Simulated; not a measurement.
# NaCl (Fm-3m): heat capacity C_V against temperature, fitted and tested on a withheld row

The database entry behind the starting cell differs from later determinations by our own check (an axis about 0.4 % short against later determinations), so it need not match the best structure at ambient conditions.

System: NaCl (Fm-3m), 1 Na and 1 Cl in the cell. Cell as run: a = 3.961, b = 3.961, c = 3.961 Å, angles 60.0, 60.0, 60.0°, 2 atoms. From the study “NaCl (Fm-3m): phonons and vibrational spectra”.

Method: DFT PBEsol, scalar-relativistic, plane waves, PAW. Settings shared by all rows: cutoff 420 eV, 8×8×8 k-mesh, 4×4×4 q-mesh, fixed occupations. Without the field, the optical modes at Γ form one degenerate level at 166 cm⁻¹. With the macroscopic field of the longitudinal modes the top of the zone-centre spectrum lies at 255 cm⁻¹, against 166 cm⁻¹ without it. These are harmonic frequencies at zero temperature: anharmonic shifts, linewidths and thermal expansion are left out.

Harmonic thermodynamic functions per atom, from the density of states. Interpolated from a 4×4×4 q mesh.

Computed values, one withheld:

| temperature (K) | heat capacity C_V (J/mol-atom/K) |
| --- | --- |
| 0 | 0.00 |
| 50 | 8.16 |
| 100 | 17.66 |
| 200 | 22.74 |
| 300 | 23.92 |
| 400 | 24.36 |
| 500 | 24.57 |
| 600 | 24.68 |
| 700 | 24.75 |
| 800 | 24.79 |
| 900 | 24.82 |
| 1000 | ? |

Q: Choose a law, fit it, and give the withheld heat capacity C_V (temperature = 1000 K).

**Law.** At high temperature the harmonic heat capacity approaches 3R as C_V = 3R (1 − Θ²/20T² + b/T⁴), a parabola in 1/T², with Θ the second-moment Debye temperature. Only rows above 0.85 × 3R are used. In symbols, C_V = c0 + c1 w + c2 w², w = 10⁴/T², with heat capacity C_V in J/mol-atom/K.

**Fit.** Least squares on 8 rows gives c0 = 24.9392, c1 = -9.4334 and c2 = 2.541.

| temperature (K) | w | computed | fit | computed − fit |
| --- | --- | --- | --- | --- |
| 200 | 0.25 | 22.74 | 22.740 | 0.000 |
| 300 | 0.11111 | 23.92 | 23.922 | -0.002 |
| 400 | 0.0625 | 24.36 | 24.360 | 0.000 |
| 500 | 0.04 | 24.57 | 24.566 | 0.004 |
| 600 | 0.027778 | 24.68 | 24.679 | 0.001 |
| 700 | 0.020408 | 24.75 | 24.748 | 0.002 |
| 800 | 0.015625 | 24.79 | 24.792 | -0.002 |
| 900 | 0.012346 | 24.82 | 24.823 | -0.003 |

The intercept, 24.94, stands against 3R = 24.94 J/(mol K). From the linear term, Θ = √(−20 × 10⁴ c1 / c0) = 275 K.

**Prediction.** At temperature = 1000 K, w = 0.01, so the law predicts 24.845 J/mol-atom/K. The computed value is 24.85 J/mol-atom/K, within one unit of its last digit of the prediction. The row lies beyond the fitted rows, so this is an extrapolation. The miss is of the size of the rounding of the printed values.

Measured cost: 2.9 min on 4 threads of Arm Neoverse V2, shared host (DFPT phonons and Raman tensors, PBEsol, NaCl, 2 atoms, k-mesh 8×8×8, cutoff 420 eV, q-mesh 4×4×4).

[Hosts, paths, dates, database ids (printed as entryN), source tags and the programs' standing remarks are cut or masked in the printed files.]
